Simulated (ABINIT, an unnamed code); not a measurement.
System: LiH, space group Fm-3m.

Symmetry: Fm-3m, No. 225, cubic system. The conventional cell has a = 3.910 Å, b = 3.910 Å, c = 3.910 Å, α = 90.00°, β = 90.00°, γ = 90.00°. Nearest to Li lie 6 H at 1.96 Å. H has 6 Li at 1.96 Å nearest. Farther neighbours are not listed.

```xyz
2
Lattice="0.0000 1.9550 1.9550 1.9550 0.0000 1.9550 1.9550 1.9550 0.0000" Properties=species:S:1:pos:R:3 pbc="T T T"
Li    0.0000    0.0000    0.0000
H     1.9550    1.9550    1.9550
```

Method: DFT LDA, scalar-relativistic, plane waves, PseudoDojo norm-conserving pseudopotentials (unnamed code). Settings: cutoff 897.976 eV, 12×12×12 k-mesh, fixed occupations.

The database entry behind the starting cell differs from later determinations by our own check (the deuteride, about 0.2 % short), so it need not match the best structure at ambient conditions.

Q: Predict the Born charge (rows field, columns displacement).

Neutrality makes the Born charges add up to zero. The most electronegative element, H, alone carries negative charge. Mean Born charge (rows field, columns displacement): Li1 1.03, H2 -1.03 e.

Born charge (rows field, columns displacement) (e), principal values of the symmetric part by kind of site:

```csv
atom,atoms with these values,low,middle,high,mean
Li1,1,1.03,1.03,1.03,1.03
H2,1,-1.03,-1.03,-1.03,-1.03
```

In full for H2:

```
-1.03  0.00  0.00
 0.00 -1.03  0.00
 0.00  0.00 -1.03
```

The run (unnamed code, DFPT phonons, LDA, LiH, 2 atoms, k-mesh 12×12×12, cutoff 898 eV) took 9.7 s on 2 threads of Arm Neoverse V2, shared host.

[Host names and launcher messages were left out of these logs when they were recorded.]

[Logs are printed without paths, hosts, clocks, repeated set-up lines and the standing remarks that a program may print on its own settings, such as how far it seeks lower states.]

[Hosts, paths, dates, database ids (printed as entryN), source tags and the programs' standing remarks are cut or masked in the printed files.]
